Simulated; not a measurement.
# KFeF3: parallel and opposed starts, part 2 of 2

Does KFeF3 prefer parallel or opposed moments?

Plane-wave spin-polarised DFT; first run at PBE with U = 4.5 eV on Fe d; each input names its own settings.

So far, largest site moment (μB): step 2 (start 1: ferro +) 3.46; step 3 (order 2, typed as antiferro q=(1/2,1/2,1/2) +−) 3.44.

### 4. Start 3: antiferro q=(0,1/2,1/2) +−

Level of this step: PBE with U = 4.5 eV on Fe d; plane-wave spin-polarised DFT, collinear, PAW, self-consistent single point; PAW set soft_1.

The density is converged from the given moments; the state reached depends on that start.

The shells start from the occupation matrices of the lowest run so far, in the hope that the orders share one orbital state.

This order needs a doubled cell of 10 atoms.

This run holds the same structure in another cell (a 8.240 → 4.120 Å, b 5.826 → 8.240 Å, α 60.0 → 45.0°, β 45.0 → 90.0°, γ 45.0 → 90.0°).

input.yaml reads:

```yaml
crystal:
  lattice:
    - [4.1198, 0.0, 0.0]
    - [0.0, 8.2396, 0.0]
    - [0.0, 4.1198, 4.1198]
  atoms:
    - { symbol: K, position: [0.5, 0.0, 0.5] }
    - { symbol: K, position: [0.5, 0.5, 0.5] }
    - { symbol: Fe, position: [0.0, 0.0, 0.0], spin: 4.0 }
    - { symbol: Fe, position: [0.0, 0.5, 0.0], spin: -4.0 }
    - { symbol: F, position: [0.5, 0.0, 0.0] }
    - { symbol: F, position: [0.5, 0.5, 0.0] }
    - { symbol: F, position: [0.0, 0.25, 0.0] }
    - { symbol: F, position: [0.0, 0.75, 0.0] }
    - { symbol: F, position: [0.0, 0.75, 0.5] }
    - { symbol: F, position: [0.0, 0.25, 0.5] }
magnetization:
  spin_polarized: true
kpoints:
  mp_grid: { grid: [6, 3, 6] }
hamiltonian:
  xc: pbe
  hubbard:
    occupation_matrices:
      a1_more:
        matrix:
          - [0.9945, 0.0, 0.0, 0.0, 0.0]
          - [0.0, 0.998, 0.0, 0.0, 0.0]
          - [0.0, 0.0, 0.998, 0.0, 0.0]
          - [0.0, 0.0, 0.0, 0.9945, 0.0]
          - [0.0, 0.0, 0.0, 0.0, 0.998]
      a1_less:
        matrix:
          - [0.0922, 0.0027, 0.0, -0.003, 0.0]
          - [0.0027, 0.0303, 0.0, 0.0046, 0.0]
          - [0.0, 0.0, 0.5133, 0.0, -0.4824]
          - [-0.003, 0.0046, 0.0, 0.0887, 0.0]
          - [0.0, 0.0, -0.4824, 0.0, 0.5133]
    sites:
      - { site: 2, l: d, u_eff: 4.5, starting_ns: [{ spin: up, occupation_matrix: a1_more }, { spin: down, occupation_matrix: a1_less }] }
      - { site: 3, l: d, u_eff: 4.5, starting_ns: [{ spin: up, occupation_matrix: a1_less }, { spin: down, occupation_matrix: a1_more }] }
    projectors: ortho-atomic
  pseudopotentials: { kind: paw, paw: { folder: soft_1 } }
scf:
  occupations: { method: fermi_dirac, width: 0.05 }
  lower_state_search: "off"
checkpoint:
  write: ground.run
  compress: false
  write_wavefunctions: false
  write_every: 100000
```

On the command line:

```
$ dft run input.yaml --threads 4 --pin off --max-ram 8192MiB --backend cpu --events-out ev --progress --plain --runs-dir out
```

Numbers of over 12 decimals in the logs are rounded to 6 here.

What it wrote:

```text
[...]
Crystal: 10 atoms, lattice volume = 139.849 Å³
Basis set: ecut = 420 eV, 2713 PW (Γ)
Bands: 60, of which v1, the nominal top of the filled ones, is band 46 counted from 1 (45 counted from 0)
Symmetry: 4 space group operations
k-points: 40 of 108
[...]
Starting moments: Σ|m| = 8 μB on 2 of 10 sites
[...]
Free energy (F): -16891.673942 eV
[...]
Internal energy: -16891.673942 eV  (E = F + TS)
E sigma→0 (E₀):  -16891.673942 eV
Fermi energy:    7.790488 eV
[...]
--- Specified on-site occupations, and those of the state reported ---
  electrons in the specified blocks: 12.4416 specified, 12.4382 found
[...]
Occupation matrices written to <dir>
[key lines of the parts left out:]
SCF converged after 22 iterations
Magnetization: 0.0000 μB (46.0000 up, 46.0000 down)
```

Wall time 3.6 s (4 threads of AMD EPYC 9R45 (Zen 5), shared host); peak memory 0.91 GiB.

Site moment by atom:

| atom | site moment (μB) |
| --- | --- |
| K1 | 0.00 |
| K2 | 0.00 |
| Fe3 | 3.45 |
| Fe4 | -3.45 |
| F5 | 0.05 |
| F6 | -0.05 |
| F7 | 0.00 |
| F8 | 0.00 |
| F9 | 0.00 |
| F10 | 0.00 |

The run ends antiferromagnetic, with moments up to 3.45 μB, 5.97 meV an atom below the first run in free energy.

### 5. Run 4 (antiferro q=(0,0,1/2) +−)

To compare like with like, the orbital state of the lowest run so far is carried over.

The cell is doubled to 10 atoms to hold this order.

This run holds the same structure in another cell (b 8.240 → 4.120 Å, c 5.826 → 8.240 Å, α 45.0 → 90.0°).

input.yaml, the sections that differ from step 4:

```yaml
crystal:
  lattice:
    - [4.1198, 0.0, 0.0]
    - [0.0, 4.1198, 0.0]
    - [0.0, 0.0, 8.2396]
  atoms:
    - { symbol: K, position: [0.5, 0.5, 0.25] }
    - { symbol: K, position: [0.5, 0.5, 0.75] }
    - { symbol: Fe, position: [0.0, 0.0, 0.0], spin: 4.0 }
    - { symbol: Fe, position: [0.0, 0.0, 0.5], spin: -4.0 }
    - { symbol: F, position: [0.5, 0.0, 0.0] }
    - { symbol: F, position: [0.5, 0.0, 0.5] }
    - { symbol: F, position: [0.0, 0.5, 0.0] }
    - { symbol: F, position: [0.0, 0.5, 0.5] }
    - { symbol: F, position: [0.0, 0.0, 0.25] }
    - { symbol: F, position: [0.0, 0.0, 0.75] }
kpoints:
  mp_grid: { grid: [6, 6, 3] }
# magnetization, hamiltonian, scf, checkpoint: as in step 4
```

What it wrote:

```text
[...]
Crystal: 10 atoms, lattice volume = 139.849 Å³
Basis set: ecut = 420 eV, 2763 PW (Γ)
Bands: 60, of which v1, the nominal top of the filled ones, is band 46 counted from 1 (45 counted from 0)
Symmetry: 4 space group operations
k-points: 40 of 108
[...]
Starting moments: Σ|m| = 8 μB on 2 of 10 sites
[...]
Free energy (F): -16891.644576 eV
[...]
Internal energy: -16891.644576 eV  (E = F + TS)
E sigma→0 (E₀):  -16891.644576 eV
Fermi energy:    7.848863 eV
[...]
--- Specified on-site occupations, and those of the state reported ---
  electrons in the specified blocks: 12.4416 specified, 12.4293 found
[...]
Occupation matrices written to <dir>
[key lines of the parts left out:]
SCF converged after 23 iterations
Magnetization: 0.0000 μB (46.0000 up, 46.0000 down)
```

Wall time 3.8 s (4 threads); peak memory 0.9 GiB; 14 s of CPU time.

The run ends antiferromagnetic, with moments up to 3.45 μB, 3.03 meV an atom below the first run in free energy.

### 6. Run 5 (ferro +)

An open shell under U can end in several orbital states, so this order is run again from the occupation matrices of the lowest run so far.

input.yaml reads:

```yaml
crystal:
  lattice:
    - [4.1198, 0.0, 0.0]
    - [0.0, 4.1198, 0.0]
    - [0.0, 0.0, 4.1198]
  atoms:
    - { symbol: K, position: [0.5, 0.5, 0.5] }
    - { symbol: Fe, position: [0.0, 0.0, 0.0], spin: 4.0 }
    - { symbol: F, position: [0.5, 0.0, 0.0] }
    - { symbol: F, position: [0.0, 0.5, 0.0] }
    - { symbol: F, position: [0.0, 0.0, 0.5] }
magnetization:
  spin_polarized: true
kpoints:
  mp_grid: { grid: [6, 6, 6] }
hamiltonian:
  xc: pbe
  hubbard:
    occupation_matrices:
      a1_more:
        matrix:
          - [0.9945, 0.0, 0.0, 0.0, 0.0]
          - [0.0, 0.998, 0.0, 0.0, 0.0]
          - [0.0, 0.0, 0.998, 0.0, 0.0]
          - [0.0, 0.0, 0.0, 0.9945, 0.0]
          - [0.0, 0.0, 0.0, 0.0, 0.998]
      a1_less:
        matrix:
          - [0.0922, 0.0027, 0.0, -0.003, 0.0]
          - [0.0027, 0.0303, 0.0, 0.0046, 0.0]
          - [0.0, 0.0, 0.5133, 0.0, -0.4824]
          - [-0.003, 0.0046, 0.0, 0.0887, 0.0]
          - [0.0, 0.0, -0.4824, 0.0, 0.5133]
    sites:
      - { site: 1, l: d, u_eff: 4.5, starting_ns: [{ spin: up, occupation_matrix: a1_more }, { spin: down, occupation_matrix: a1_less }] }
    projectors: ortho-atomic
  pseudopotentials: { kind: paw, paw: { folder: soft_1 } }
scf:
  occupations: { method: fermi_dirac, width: 0.05 }
  lower_state_search: "off"
checkpoint:
  write: ground.run
  compress: false
  write_wavefunctions: false
  write_every: 100000
```

What it wrote:

```text
[...]
Crystal: 5 atoms, lattice volume = 69.924 Å³
Basis set: ecut = 420 eV, 1357 PW (Γ)
Bands: 30, of which v1, the nominal top of the filled ones, is band 23 counted from 1 (22 counted from 0)
Symmetry: 4 space group operations
k-points: 80 of 216
[...]
Starting moments: Σ|m| = 4 μB on 1 of 5 sites
[...]
Free energy (F): -8445.807140 eV
[...]
Internal energy: -8445.807140 eV  (E = F + TS)
E sigma→0 (E₀):  -8445.807140 eV
Fermi energy:    7.771912 eV
[...]
--- Specified on-site occupations, and those of the state reported ---
  electrons in the specified blocks: 6.2208 specified, 6.2097 found
[...]
Occupation matrices written to <dir>
[key lines of the parts left out:]
SCF converged after 13 iterations
Magnetization: 4.0000 μB (25.0000 up, 21.0000 down)
```

Wall time 2.2 s (4 threads); peak memory 0.61 GiB; 8 s of CPU time.

The run ends ferromagnetic, with moments up to 3.46 μB.

It ends on the same state as the earlier run of this order.

### 7. The states side by side

Lowest of the starts tried; no proof of the ground state. Ranking, by row:

| typed order | final state | order kept | energy over the lowest (meV an atom) | energy (meV a magnetic atom) | largest moment (μB) | net moment (μB a cell) | atoms |
| --- | --- | --- | --- | --- | --- | --- | --- |
| antiferro q=(1/2,1/2,1/2) +- | antiferromagnetic | yes | 0 | 0 | 3.439 | 0 | 10 |
| antiferro q=(0,1/2,1/2) +- | antiferromagnetic | yes | 2.682 | 13.41 | 3.447 | 0 | 10 |
| antiferro q=(0,0,1/2) +- | antiferromagnetic | yes | 5.619 | 28.09 | 3.455 | 0 | 10 |
| ferro + | ferromagnetic | yes | 8.649 | 43.24 | 3.464 | 4 | 5 |

### 8. Do the couplings give these energies?

Couplings from a run on the lowest state (constrained moments), the nearest shells, then any above a tenth of the largest J:

| pair | distance (Å) | mean J (meV) | range within the shell (meV) |
| --- | --- | --- | --- |
| Fe–Fe | 4.12 | -3.59 | 0.089 |
| Fe–Fe | 5.83 | -0.0344 | 0.010 |
| Fe–Fe | 7.14 | -0.00121 | 0 |
| Fe–Fe | 8.24 | 0.0254 | 0 |
| Fe–Fe | 9.21 | 1.8e-4 | 0 |

With E = −Σ J e·e over ordered pairs, summed pair by pair out to 10.09 Å, the orders cost (meV a magnetic atom):

| typed order | self-consistent | from the couplings |
| --- | --- | --- |
| antiferro q=(1/2,1/2,1/2) +- | 0.0 | 0.0 |
| antiferro q=(0,1/2,1/2) +- | 13.4 | 13.9 |
| antiferro q=(0,0,1/2) +- | 28.1 | 28.0 |
| ferro + | 43.2 | 43.1 |

### 9. Outcome

```yaml
lowest_state_found: antiferromagnetic (typed antiferro q=(1/2,1/2,1/2) +−)
largest_site_moment_in_that_state: 3.44 μB
net_moment_a_cell_in_that_state: 0 μB
next_state: antiferromagnetic, 13.4 meV a magnetic atom higher
```

**Reading.** Of the runs that finished, the antiferromagnetic state from the start «antiferro q=(1/2,1/2,1/2) +−» lies lowest, with moments up to 3.44 μB, 13 meV a magnetic atom below the next, another antiferromagnetic state. The moments on Fe change by no more than 1 % between the orders, so they keep their size. The couplings rank the orders as the self-consistent runs do; the largest miss is 0.533 meV, on an order at 13.4 meV.

**Limits.** Only 4 distinct end states were reached, which is no proof of the ground state: further patterns and wavevectors are not in the ranking. The cell is a database entry; whether it is the phase that this substance takes at low temperature was not checked, so the results belong to this structure alone. The program's own search for lower states was off in the run that this rests on.

[Logs and program files are shortened in this print: banners, set-up blocks, solver, clock and traceback lines can be left out without a mark of their own.]

[Logs are printed without paths, hosts, clocks, repeated set-up lines and the standing remarks that a program may print on its own settings, such as how far it seeks lower states.]

[Hosts, paths, dates, database ids (printed as entryN), source tags and the programs' standing remarks are cut or masked in the printed files.]

[Where a cell is said to come from a database of computed structures, the database is the Materials Project.]
